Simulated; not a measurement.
**GdAlCu4: which magnetic order is lowest**

Aim: find out whether GdAlCu4 carries moments, and which collinear order costs least.

Calculated with an electronic-structure code; PBEsol with U = 6 eV on Gd f; plane-wave spin-polarised DFT, collinear, default PAW files, self-consistent single point.

## Step 1: Set-up

It takes space group P-6m2 (No. 187, hexagonal). Conventional cell: a = 5.143 Å, b = 5.143 Å, c = 4.017 Å, α = 90.00°, β = 90.00°, γ = 120.00°. Nearest to Gd lie 15 Cu at 2.97 to 3.26 Å and 3 Al at 2.97 Å. Al has 9 Cu at 2.50 to 2.97 Å and 3 Gd at 2.97 Å nearest. Cu has 6 Cu at 2.49 Å and 3 Gd at 2.97 Å and 3 Al at 2.97 Å nearest. Nearest to Cu lie 6 Cu at 2.49 to 2.59 Å and 2 Al at 2.50 Å and 4 Gd at 3.26 Å. Farther neighbours are not listed.

Structure file:

```cif
data_structure
_symmetry_space_group_name_H-M 'P 1'
_symmetry_Int_Tables_number 1
_cell_length_a 5.1427
_cell_length_b 5.1427
_cell_length_c 4.0167
_cell_angle_alpha 90.000
_cell_angle_beta 90.000
_cell_angle_gamma 120.000
_cell_volume 92.00
loop_
_atom_site_label
_atom_site_type_symbol
_atom_site_fract_x
_atom_site_fract_y
_atom_site_fract_z
_atom_site_occupancy
Gd1 Gd 0.33333 0.66667 0.00000 1
Al2 Al 0.00000 0.00000 0.00000 1
Cu3 Cu 0.66667 0.33333 0.00000 1
Cu4 Cu 0.83231 0.16769 0.50000 1
Cu5 Cu 0.83231 0.66461 0.50000 1
Cu6 Cu 0.33539 0.16769 0.50000 1
```

## Step 2: Start 1: ferro +

The first start has every moment pointing the same way.

The input, input.yaml:

```yaml
crystal:
  lattice:
    - [5.142696924, 0.0, 0.0]
    - [-2.571348462, 4.4537061801, 0.0]
    - [0.0, 0.0, 4.01674315]
  atoms:
    - { symbol: Gd, position: [0.33333333, 0.66666667, 0.0], spin: 7.0 }
    - { symbol: Al, position: [0.0, 0.0, 0.0] }
    - { symbol: Cu, position: [0.66666667, 0.33333333, 0.0] }
    - { symbol: Cu, position: [0.83230675, 0.16769325, 0.5] }
    - { symbol: Cu, position: [0.83230675, 0.66461351, 0.5] }
    - { symbol: Cu, position: [0.33538649, 0.16769325, 0.5] }
magnetization:
  spin_polarized: true
kpoints:
  mp_grid: { grid: [8, 8, 8] }
hamiltonian:
  xc: pbesol
  hubbard:
    sites: [{ species: Gd, l: f, u_eff: 6.0 }]
    projectors: ortho-atomic
scf:
  occupations: { method: fermi_dirac, width: 0.15 }
  lower_state_search: "off"
checkpoint:
  write: ground.run
  compress: false
  write_wavefunctions: false
  write_every: 100000
```

Started as:

```sh
> dft run input.yaml --threads 4 --pin off --max-ram 8192MiB --backend cpu --events-out ev --progress --plain --runs-dir out
```

Numbers of over 12 decimals in the logs are rounded to 6 here.

Output:

```text
band count auto-derived: 64, from the close of a first SCF at 63 (N_el = 97.0; filled up to band 49; 63 by the electrons, moments and atoms)
Engine: dft, aarch64-unknown-linux-gnu
Pseudopotentials: kind: paw
Pseudopotential: Gd, paw, valence charge 18, recommended cutoff 420 eV (normal), Gd.paw
Pseudopotential: Al, paw, valence charge 3, recommended cutoff 420 eV (normal), Al.paw
Pseudopotential: Cu, paw, valence charge 19, recommended cutoff 420 eV (normal), Cu.paw
Functional definition: PBEsol
  exchange = pbesol_x
  correlation = pbesol_c
Crystal: 6 atoms, lattice volume = 92.000 Å³
Basis set: ecut = 420 eV, 1783 PW (Γ)
Bands: 63, of which v1, the nominal top of the filled ones, is band 49 counted from 1 (48 counted from 0)
Symmetry: 12 space group operations
Space group: P-6m2 (ITA 187), of the structure as read, at distance tolerance 4.5e-5 Å
Magnetic group: BNS 187.209 (UNI 1439), of the structure as read, at distance tolerance 4.5e-5 Å
k-points: 50 of 512 (time reversal used)
Non-local potential: Gd, projectors of the file, l = 0: 3, l = 1: 2, l = 2: 2, l = 3: 3
Non-local potential: Al, projectors of the file, l = 0: 2, l = 1: 2, l = 2: 1
Non-local potential: Cu, projectors of the file, l = 0: 3, l = 1: 2, l = 2: 3, l = 3: 1
PAW form: soft (Blöchl's): semilocal exchange-correlation on the pseudo side does not see the compensation charge
PAW frozen core: Gd, regenerated for the run's functional, and the local potential with it (the file was generated under x = pbe(κ = 0.804, μ = 0.219515), c = pbe(β = 0.066725))
PAW frozen core: Al, regenerated for the run's functional, and the local potential with it (the file was generated under x = pbe(κ = 0.804, μ = 0.219515), c = pbe(β = 0.066725))
PAW frozen core: Cu, regenerated for the run's functional, and the local potential with it (the file was generated under x = pbe(κ = 0.804, μ = 0.219515), c = pbe(β = 0.066725))
PAW one-centre angular grid: Gd, 590 points (default); XC on 64 Gauss nodes
PAW one-centre angular grid: Al, 110 points (default); XC on 64 Gauss nodes
PAW one-centre angular grid: Cu, 590 points (default); XC on 64 Gauss nodes
Initial density: superposition of atomic densities (chi_scale 0.1, normalization cell, long waves kept (reshape's long-wave potential 0.00 eV rms))
Starting moments: Σ|m| = 7 μB on 1 of 6 sites
Initial wavefunctions: pseudopotential atomic-orbital guess
Functional: x = pbesol(κ = 0.804, μ = 0.123457), c = pbesol(β = 0.046)
SCF iter   1: F=—  HF=-36130.030713 eV  |F-HF|=—  |Δ(HF+E_count)|=         —  Δρ=5.72e-1 (↑4.34e-1 ↓5.72e-1)  dr2=9.54e2  dr2_m=1.58e1  M=1.650 μB ∫|m|=2.098 μB  β_m=0.30  ethr=3.10e-3  ⟨swp⟩=5.7  Hψ=20757  notcnv=0  defer=1
preconditioner: auto → Kerker (q_TF=auto, 2.752 Å⁻¹)  [metal: Δε(μ)=0.001 eV  Ē_g=7.962 eV  σ=0.150 eV  W_gap=0.00  n_scr=26 (ndim 8)  ℏωp=30.7 eV  f_vac=0.000  D(μ)=17.31/eV (n_scr^D=294)]
spin=Collinear: Kerker preconditioning applied to the charge; magnetization (m = ρ↑ − ρ↓) channel mixes plain (no charge-response kernel on spin).
SCF iter   2: F=—  HF=-36222.730034 eV  |F-HF|=—  |Δ(HF+E_count)|=    9.27e1  Δρ=5.56e-1 (↑5.56e-1 ↓3.40e-1)  dr2=7.27e2  dr2_m=1.37e1  M=0.508 μB ∫|m|=0.578 μB  β_m=0.30  ethr=3.10e-3  ⟨swp⟩=11.2  Hψ=27838  notcnv=0  defer=146
SCF iter   3: F=—  HF=-36107.634987 eV  |F-HF|=—  |Δ(HF+E_count)|=    1.15e2  Δρ=2.73e-1 (↑1.72e-1 ↓2.73e-1)  dr2=2.47e1  dr2_m=3.55e1  M=6.917 μB ∫|m|=6.940 μB  β_m=1.00  ethr=3.10e-3  ⟨swp⟩=5.2  Hψ=18967  notcnv=0  defer=288
SCF iter   4: F=—  HF=-36098.367594 eV  |F-HF|=—  |Δ(HF+E_count)|=    9.27e0  Δρ=6.41e-2 (↑2.11e-2 ↓6.41e-2)  dr2=2.64e0  dr2_m=1.10e0  M=7.499 μB ∫|m|=7.529 μB  β_m=1.00  ethr=3.10e-3  ⟨swp⟩=4.2  Hψ=14690  notcnv=0  defer=288
SCF iter   5: F=—  HF=-36101.988438 eV  |F-HF|=—  |Δ(HF+E_count)|=    3.62e0  Δρ=2.06e-2 (↑1.31e-2 ↓2.06e-2)  dr2=8.94e-1  dr2_m=2.51e-2  M=7.526 μB ∫|m|=7.556 μB  β_m=0.30  ethr=2.72e-3  ⟨swp⟩=4.0  Hψ=13093  notcnv=0  defer=175
Mixer restart at iter 5: flushing history
spin-set hold released at iteration 5 (site moments contracting): the magnetisation degrees of freedom join the quasi-Newton model from the next iteration; the mixer history was flushed
SCF iter   6: F=—  HF=-36105.700115 eV  |F-HF|=—  |Δ(HF+E_count)|=    3.71e0  Δρ=1.45e-2 (↑1.08e-2 ↓1.45e-2)  dr2=4.64e-1  dr2_m=8.08e-3  M=7.503 μB ∫|m|=7.529 μB  β_m=0.65  ethr=9.22e-4  ⟨swp⟩=2.1  Hψ=11244  notcnv=0  defer=174
SCF iter   7: F=—  HF=-36110.876495 eV  |F-HF|=—  |Δ(HF+E_count)|=    5.18e0  Δρ=6.57e-2 (↑6.30e-2 ↓6.57e-2)  dr2=9.18e0  dr2_m=5.95e-3  M=7.504 μB ∫|m|=7.537 μB  β_m=0.46  ethr=4.79e-4  ⟨swp⟩=4.6  Hψ=16472  notcnv=0  defer=168
SCF iter   8: F=—  HF=-36109.004512 eV  |F-HF|=—  |Δ(HF+E_count)|=    1.87e0  Δρ=7.51e-3 (↑7.51e-3 ↓7.04e-3)  dr2=1.67e-1  dr2_m=2.90e-3  M=7.460 μB ∫|m|=7.482 μB  β_m=0.50  ethr=4.79e-4  ⟨swp⟩=3.5  Hψ=14058  notcnv=0  defer=151
SCF iter   9: F=—  HF=-36108.980500 eV  |F-HF|=—  |Δ(HF+E_count)|=   2.40e-2  Δρ=4.05e-3 (↑4.05e-3 ↓3.95e-3)  dr2=5.83e-2  dr2_m=4.63e-4  M=7.467 μB ∫|m|=7.489 μB  β_m=0.61  ethr=1.72e-4  ⟨swp⟩=1.4  Hψ=7346  notcnv=0  defer=151
SCF iter  10: F=—  HF=-36108.973583 eV  |F-HF|=—  |Δ(HF+E_count)|=   6.92e-3  Δρ=3.06e-3 (↑2.92e-3 ↓3.06e-3)  dr2=2.20e-2  dr2_m=1.93e-5  M=7.475 μB ∫|m|=7.498 μB  β_m=0.45  ethr=6.01e-5  ⟨swp⟩=2.0  Hψ=9289  notcnv=0  defer=151
SCF iter  11: F=—  HF=-36108.969992 eV  |F-HF|=—  |Δ(HF+E_count)|=   3.59e-3  Δρ=8.24e-4 (↑6.54e-4 ↓8.24e-4)  dr2=1.34e-3  dr2_m=1.92e-5  M=7.476 μB ∫|m|=7.500 μB  β_m=0.72  ethr=2.27e-5  ⟨swp⟩=2.0  Hψ=9227  notcnv=0  defer=155
SCF iter  12: F=—  HF=-36108.970652 eV  |F-HF|=—  |Δ(HF+E_count)|=   6.59e-4  Δρ=4.52e-4 (↑3.80e-4 ↓4.52e-4)  dr2=3.87e-4  dr2_m=5.75e-6  M=7.480 μB ∫|m|=7.504 μB  β_m=0.77  ethr=1.38e-6  ⟨swp⟩=2.0  Hψ=10079  notcnv=0  defer=155
SCF iter  13: F=—  HF=-36108.970567 eV  |F-HF|=—  |Δ(HF+E_count)|=   8.45e-5  Δρ=9.98e-5 (↑9.98e-5 ↓9.10e-5)  dr2=2.42e-5  dr2_m=4.19e-7  M=7.482 μB ∫|m|=7.506 μB  β_m=0.88  ethr=3.99e-7  ⟨swp⟩=2.0  Hψ=9159  notcnv=0  defer=155
SCF iter  14: F=—  HF=-36108.970575 eV  |F-HF|=—  |Δ(HF+E_count)|=   7.69e-6  Δρ=4.10e-5 (↑4.10e-5 ↓3.81e-5)  dr2=3.24e-6  dr2_m=1.99e-8  M=7.482 μB ∫|m|=7.506 μB  β_m=0.94  ethr=2.49e-8  ⟨swp⟩=2.2  Hψ=10387  notcnv=0  defer=155
SCF iter  15: F=—  HF=-36108.970575 eV  |F-HF|=—  |Δ(HF+E_count)|=   1.03e-7  Δρ=7.09e-6 (↑7.09e-6 ↓6.91e-6)  dr2=1.31e-7  dr2_m=5.06e-9  M=7.483 μB ∫|m|=7.507 μB  β_m=0.97  ethr=3.35e-9  ⟨swp⟩=2.1  Hψ=9384  notcnv=0  defer=155
SCF iter  16: F=-36108.970575 eV  HF=-36108.970575 eV  |F-HF|=9.48e-8  |Δ(HF+E_count)|=   3.23e-8  Δρ=4.50e-6 (↑4.50e-6 ↓4.36e-6)  dr2=4.98e-8  dr2_m=9.28e-10  M=7.483 μB ∫|m|=7.507 μB  ethr=1.03e-10  ⟨swp⟩=11.1  Hψ=25395  notcnv=0
SCF 1, on 63 bands, converged in 16 iterations: F = -36108.970575 eV; the run's SCF on all bands comes behind
  greatest PAW one-centre occupation: 1.000 electrons in one spin orbital (limit 2), on the Cu atom at site 2 (counted from 0), in its partial waves of l = 0
The result of the SCF on 63 bands, without forces or a stress, told ahead of the SCF on all bands, whose result is the run's:
SCF converged after 16 iterations
Magnetization: 7.4827 μB (52.2413 up, 44.7587 down)
Absolute magnetization: 7.5187 μB (∫|ρ↑−ρ↓|, with the PAW one-centre terms)
Spin contamination: 0.1111 ħ² per cell (⟨S²⟩ above its minimum at these occupations)
Per-site moments (μB) at R_I (Å): [(7.124317, 1.224769), (0.00620636, 1.032465), (0.014103, 1.027981), (0.012953, 1.027981), (0.012953, 1.027981), (0.012953, 1.027981)]
Free energy (F): -36108.970575 eV
Harris-Foulkes:  -36108.970575 eV  (|F-HF|=9.48e-8)
Internal energy: -36108.727272 eV  (E = F + TS)
E sigma→0 (E₀):  -36108.848923 eV
Entropy (-TS):   -0.243303 eV (-40.550 meV/atom)
Fermi energy:    14.358832 eV
--- Per-component energies (eV) ---
  E_band       = -1625.452054
  E_kinetic    = 1630.671973
  E_local      = -21679.065345  (includes V_loc(G=0)·N_el)
  E_nonlocal   = 1853.967287
  E_hartree    = 9613.416047
  E_xc         = -630.229060
  E_vxc        = -747.054948  (∫ρ·V_xc dr)
  E_hubbard    = 0.088554  (on-site DFT+U / exact-exchange correction)
  E_vhub       = -20.873157  (the Hubbard potential's part of the band-sum identity)
  E_paw        = -13296.875986  (= ΣΔE_a)
  E_vpaw       = -1889.966048  (= ΣTr[D̂ρ^β])
  E_aug_tail   = 0.001094  (compensation charges beyond the density's cutoff)
  E_ewald      = -13602.206954
  E_core_change = 1.505119  (= ΣΔE_core)
  E_smearing   = -0.243303  (= −TS)
  E_closure    = -0.000000  (closes the sum)
  Σ components = -36108.970575   (vs F -36108.970575, Δ=0.00e0)
--- Band table (eV; the first three rows and the last of 100) ---
  k-point 0 ↑: bands = [... 45 lower, 12.0949, 12.0949, 12.5108, 12.6590, 13.6776, 13.6776, 14.1525, 14.6346, ... 10 higher]
  k-point 1 ↑: bands = [... 45 lower, 12.0467, 12.0467, 12.5108, 12.6135, 13.1482, 13.6117, 13.6117, 14.7744, ... 10 higher]
  k-point 2 ↑: bands = [... 45 lower, 11.8830, 11.9907, 11.9907, 12.5109, 12.9171, 13.3776, 13.3776, 14.2723, ... 10 higher]
  k-point 49 ↓: bands = [... 45 lower, 13.9872, 16.3992, 16.5491, 17.2905, 17.3176, 17.4362, 17.4377, 17.4887, ... 10 higher]
Bands: 64, of which v1, the nominal top of the filled ones, is band 49 counted from 1 (48 counted from 0)
Initial density: handed on by an earlier stage of this run
Starting moments: Σ|m| = 7 μB on 1 of 6 sites; this step starts from the density that it was given
iter 1 solved again at ethr=1.67e-8 eV; its pass at ethr=3.10e-3 eV (dr2=1.62e-5 eV) is discarded
SCF iter   1: F=—  HF=-36108.970574 eV  |F-HF|=—  |Δ(HF+E_count)|=         —  Δρ=4.44e-6 (↑4.44e-6 ↓4.20e-6)  dr2=4.76e-8  dr2_m=9.21e-10  M=7.483 μB ∫|m|=7.507 μB  β_m=0.30  ethr=1.67e-8  ⟨swp⟩=4.0  Hψ=44019  notcnv=0
preconditioner: auto → Kerker (q_TF=auto, 2.752 Å⁻¹)  [metal: Δε(μ)=0.018 eV  Ē_g=9.933 eV  σ=0.150 eV  W_gap=0.03  n_scr=26 (ndim 8)  ℏωp=30.7 eV  f_vac=0.000  D(μ)=3.33/eV (n_scr^D=26)]
spin=Collinear: Kerker preconditioning applied to the charge; magnetization (m = ρ↑ − ρ↓) channel mixes plain (no charge-response kernel on spin).
SCF iter   2: F=-36108.970575 eV  HF=-36108.970575 eV  |F-HF|=1.08e-8  |Δ(HF+E_count)|=   1.02e-6  Δρ=2.37e-6 (↑2.37e-6 ↓2.37e-6)  dr2=1.42e-8  dr2_m=3.10e-10  M=7.483 μB ∫|m|=7.507 μB  ethr=4.91e-11  ⟨swp⟩=6.8  Hψ=22587  notcnv=0
SCF 2 converged in 2 iterations: F = -36108.970575 eV  dr2 = 1.42e-8
SCF converged after 18 iterations (16 of them on 63 bands)
Magnetization: 7.4827 μB (52.2413 up, 44.7587 down)
Absolute magnetization: 7.5187 μB (∫|ρ↑−ρ↓|, with the PAW one-centre terms)
Spin contamination: 0.1111 ħ² per cell (⟨S²⟩ above its minimum at these occupations)
Per-site moments (μB) at R_I (Å): [(7.124314, 1.224769), (0.00620656, 1.032465), (0.014103, 1.027981), (0.012952, 1.027981), (0.012952, 1.027981), (0.012952, 1.027981)]
Free energy (F): -36108.970575 eV
Harris-Foulkes:  -36108.970575 eV  (|F-HF|=1.08e-8)
Internal energy: -36108.727278 eV  (E = F + TS)
E sigma→0 (E₀):  -36108.848926 eV
Entropy (-TS):   -0.243297 eV (-40.550 meV/atom)
Fermi energy:    14.358801 eV
--- Per-component energies (eV) ---
  E_band       = -1625.459546
  E_kinetic    = 1630.670399
  E_local      = -21679.116788  (includes V_loc(G=0)·N_el)
  E_nonlocal   = 1853.973903
  E_hartree    = 9613.461113
  E_xc         = -630.227488
  E_vxc        = -747.052908  (∫ρ·V_xc dr)
  E_hubbard    = 0.088547  (on-site DFT+U / exact-exchange correction)
  E_vhub       = -20.873159  (the Hubbard potential's part of the band-sum identity)
  E_paw        = -13296.876221  (= ΣΔE_a)
  E_vpaw       = -1889.968039  (= ΣTr[D̂ρ^β])
  E_aug_tail   = 0.001094  (compensation charges beyond the density's cutoff)
  E_ewald      = -13602.206954
  E_core_change = 1.505119  (= ΣΔE_core)
  E_smearing   = -0.243297  (= −TS)
  E_closure    = 0.000000  (closes the sum)
  Σ components = -36108.970575   (vs F -36108.970575, Δ=0.00e0)
--- Band table (eV; the first three rows and the last of 100) ---
  k-point 0 ↑: bands = [... 45 lower, 12.0948, 12.0948, 12.5107, 12.6590, 13.6775, 13.6775, 14.1524, 14.6346, ... 11 higher]
  k-point 1 ↑: bands = [... 45 lower, 12.0466, 12.0466, 12.5107, 12.6134, 13.1482, 13.6117, 13.6117, 14.7744, ... 11 higher]
  k-point 2 ↑: bands = [... 45 lower, 11.8829, 11.9905, 11.9905, 12.5108, 12.9171, 13.3776, 13.3776, 14.2723, ... 11 higher]
  k-point 49 ↓: bands = [... 45 lower, 13.9872, 16.3992, 16.5491, 17.2906, 17.3178, 17.4363, 17.4378, 17.4889, ... 11 higher]
Occupation matrices written to <dir>
```

Wall time 48 s (4 threads of Arm Neoverse V1, shared host); peak memory 0.75 GiB; 2.9 min of CPU time.

Reading the cycles: dr2 is the Hartree energy of the density residual (eV), the measure of convergence; HF is the Harris–Foulkes estimate of the energy, which meets the free energy F at convergence.

Site moment by atom:

```csv
atom,site moment (μB)
Gd1,7.12
Al2,0.01
Cu3,0.01
Cu4,0.01
Cu5,0.01
Cu6,0.01
```

The run ends ferromagnetic, with moments up to 7.12 μB.

## Step 3: Order 2, typed as antiferro q=(0,1/2,1/2) +−

Wavevectors q are in fractions of the reciprocal vectors of the first cell as typed.

Now an order with opposed moments, at the same cutoff and smearing.

The cell is doubled to 12 atoms to hold this order.

input.yaml, the sections that differ from step 2:

```yaml
crystal:
  lattice:
    - [5.142696924, 0.0, 0.0]
    - [-5.142696924, 8.9074123602, 0.0]
    - [-2.571348462, 4.4537061801, 4.01674315]
  atoms:
    - { symbol: Gd, position: [0.33333333, 0.333333335, 0.0], spin: 7.0 }
    - { symbol: Gd, position: [0.33333333, 0.833333335, 0.0], spin: -7.0 }
    - { symbol: Al, position: [0.0, 0.0, 0.0] }
    - { symbol: Al, position: [0.0, 0.5, 0.0] }
    - { symbol: Cu, position: [0.66666667, 0.166666665, 0.0] }
    - { symbol: Cu, position: [0.66666667, 0.666666665, 0.0] }
    - { symbol: Cu, position: [0.83230675, 0.833846625, 0.5] }
    - { symbol: Cu, position: [0.83230675, 0.333846625, 0.5] }
    - { symbol: Cu, position: [0.83230675, 0.082306755, 0.5] }
    - { symbol: Cu, position: [0.83230675, 0.582306755, 0.5] }
    - { symbol: Cu, position: [0.33538649, 0.833846625, 0.5] }
    - { symbol: Cu, position: [0.33538649, 0.333846625, 0.5] }
kpoints:
  mp_grid: { grid: [8, 4, 8] }
# magnetization, hamiltonian, scf, checkpoint: as in step 2
```

Output:

```text
[...]
Crystal: 12 atoms, lattice volume = 183.999 Å³
Basis set: ecut = 420 eV, 3571 PW (Γ)
Bands: 125, of which v1, the nominal top of the filled ones, is band 97 counted from 1 (96 counted from 0)
Symmetry: 4 space group operations
[...]
k-points: 55 of 256 (time reversal used)
[...]
Starting moments: Σ|m| = 14 μB on 2 of 12 sites
Starting magnetic order: antiferromagnet; a translation exchanges its spin sublattices: spin-degenerate at every k-point
[...]
SCF iter   1: F=—  HF=-72260.226787 eV  |F-HF|=—  |Δ(HF+E_count)|=         —  Δρ=5.08e-1 (↑5.08e-1 ↓5.08e-1)  dr2=1.91e3  dr2_m=3.14e1  M=0.000 μB ∫|m|=4.172 μB  β_m=0.30  ethr=3.10e-3  ⟨swp⟩=5.1  Hψ=22634  notcnv=0  defer=21
[...]
SCF iter  18: F=-72217.930501 eV  HF=-72217.930501 eV  |F-HF|=1.77e-8  |Δ(HF+E_count)|=   1.24e-9  Δρ=1.89e-6 (↑1.89e-6 ↓1.89e-6)  dr2=2.05e-8  dr2_m=9.42e-11  M=0.000 μB ∫|m|=14.806 μB  ethr=5.15e-11  ⟨swp⟩=11.9  Hψ=29313  notcnv=0
SCF 1, on 125 bands, converged in 18 iterations: F = -72217.930501 eV; the run's SCF on all bands comes behind
[...]
SCF converged after 18 iterations
Magnetization: 0.0000 μB (97.0000 up, 97.0000 down)
Absolute magnetization: 14.8507 μB (∫|ρ↑−ρ↓|, with the PAW one-centre terms)
[...]
Per-site moments (μB) at R_I (Å): [(7.108545, 1.224769), (-7.108545, 1.224769), (-0.000135051, 1.032465), (0.000135051, 1.032465), (-0.00307084, 1.027981), (0.00307084, 1.027981), (3.093680806293983e-16, 1.027981), (-3.1047919010833073e-17, 1.027981), (-1.0245080166662463e-16, 1.027981), (1.4559765435492898e-16, 1.027981), (4.657206243468893e-18, 1.027981), (1.351551858106024e-16, 1.027981)]
Free energy (F): -72217.930501 eV
[...]
Internal energy: -72217.434612 eV  (E = F + TS)
E sigma→0 (E₀):  -72217.682556 eV
Entropy (-TS):   -0.495888 eV (-41.324 meV/atom)
Fermi energy:    14.352786 eV
[...]
--- Band table (eV; the first three rows and the last of 110) ---
  k-point 0 ↑: bands = [... 93 lower, 13.7586, 13.7633, 14.1581, 14.3015, 14.3134, 14.8613, 15.1876, 15.2000, ... 24 higher]
  k-point 1 ↑: bands = [... 93 lower, 13.1731, 13.6930, 13.6970, 13.9152, 14.5468, 14.8222, 14.9397, 15.1030, ... 24 higher]
  k-point 2 ↑: bands = [... 93 lower, 13.4598, 13.4634, 13.7605, 13.7639, 14.1070, 14.4501, 14.4777, 15.8390, ... 24 higher]
  k-point 54 ↓: bands = [... 93 lower, 12.7416, 13.4615, 13.8982, 14.5520, 14.9416, 15.0046, 15.5733, 15.7992, ... 24 higher]
Bands: 127, of which v1, the nominal top of the filled ones, is band 97 counted from 1 (96 counted from 0)
[...]
SCF iter   2: F=-72217.930501 eV  HF=-72217.930501 eV  |F-HF|=6.21e-9  |Δ(HF+E_count)|=   1.12e-6  Δρ=1.08e-6 (↑1.08e-6 ↓1.08e-6)  dr2=8.94e-9  dr2_m=7.69e-11  M=0.000 μB ∫|m|=14.806 μB  ethr=1.04e-11  ⟨swp⟩=8.3  Hψ=28066  notcnv=0
SCF 2 converged in 2 iterations: F = -72217.930501 eV  dr2 = 8.94e-9
SCF converged after 20 iterations (18 of them on 125 bands)
Magnetization: 0.0000 μB (97.0000 up, 97.0000 down)
Absolute magnetization: 14.8507 μB (∫|ρ↑−ρ↓|, with the PAW one-centre terms)
[...]
Per-site moments (μB) at R_I (Å): [(7.108545, 1.224769), (-7.108545, 1.224769), (-0.000135005, 1.032465), (0.000135005, 1.032465), (-0.0030709, 1.027981), (0.0030709, 1.027981), (-1.1102500181134836e-16, 1.027981), (-2.0396209774566734e-16, 1.027981), (-3.1442428876336676e-16, 1.027981), (3.042637355468629e-16, 1.027981), (-5.87855125212763e-17, 1.027981), (1.67335379939388e-16, 1.027981)]
Free energy (F): -72217.930501 eV
[...]
Internal energy: -72217.434614 eV  (E = F + TS)
E sigma→0 (E₀):  -72217.682557 eV
Entropy (-TS):   -0.495887 eV (-41.324 meV/atom)
Fermi energy:    14.352782 eV
[...]
--- Band table (eV; the first three rows and the last of 110) ---
  k-point 0 ↑: bands = [... 93 lower, 13.7586, 13.7633, 14.1581, 14.3015, 14.3133, 14.8613, 15.1876, 15.2000, ... 26 higher]
  k-point 1 ↑: bands = [... 93 lower, 13.1731, 13.6930, 13.6970, 13.9152, 14.5468, 14.8222, 14.9397, 15.1030, ... 26 higher]
  k-point 2 ↑: bands = [... 93 lower, 13.4598, 13.4634, 13.7605, 13.7639, 14.1070, 14.4501, 14.4777, 15.8390, ... 26 higher]
  k-point 54 ↓: bands = [... 93 lower, 12.7416, 13.4615, 13.8982, 14.5520, 14.9416, 15.0046, 15.5733, 15.7992, ... 26 higher]
Occupation matrices written to <dir>
```

Run time: 2.1 min. Hardware: 4 threads; peak memory 2.1 GiB.

Site moment by atom:

```csv
atom,site moment (μB)
Gd1,7.11
Gd2,-7.11
Al3,0.00
Al4,0.00
Cu5,0.00
Cu6,0.00
Cu7,0.00
Cu8,0.00
Cu9,0.00
Cu10,0.00
Cu11,0.00
Cu12,0.00
```

The run ends antiferromagnetic, with moments up to 7.11 μB, 0.887 meV an atom above the first run in free energy.

(Part 1 of 2 ends here.)

[Logs and program files are shortened in this print: banners, set-up blocks, solver, clock and traceback lines can be left out without a mark of their own.]

[Logs are printed without paths, hosts, clocks, repeated set-up lines and the standing remarks that a program may print on its own settings, such as how far it seeks lower states.]

[Hosts, paths, dates, database ids (printed as entryN), source tags and the programs' standing remarks are cut or masked in the printed files.]

[Where a cell is said to come from a database of computed structures, the database is the Materials Project.]
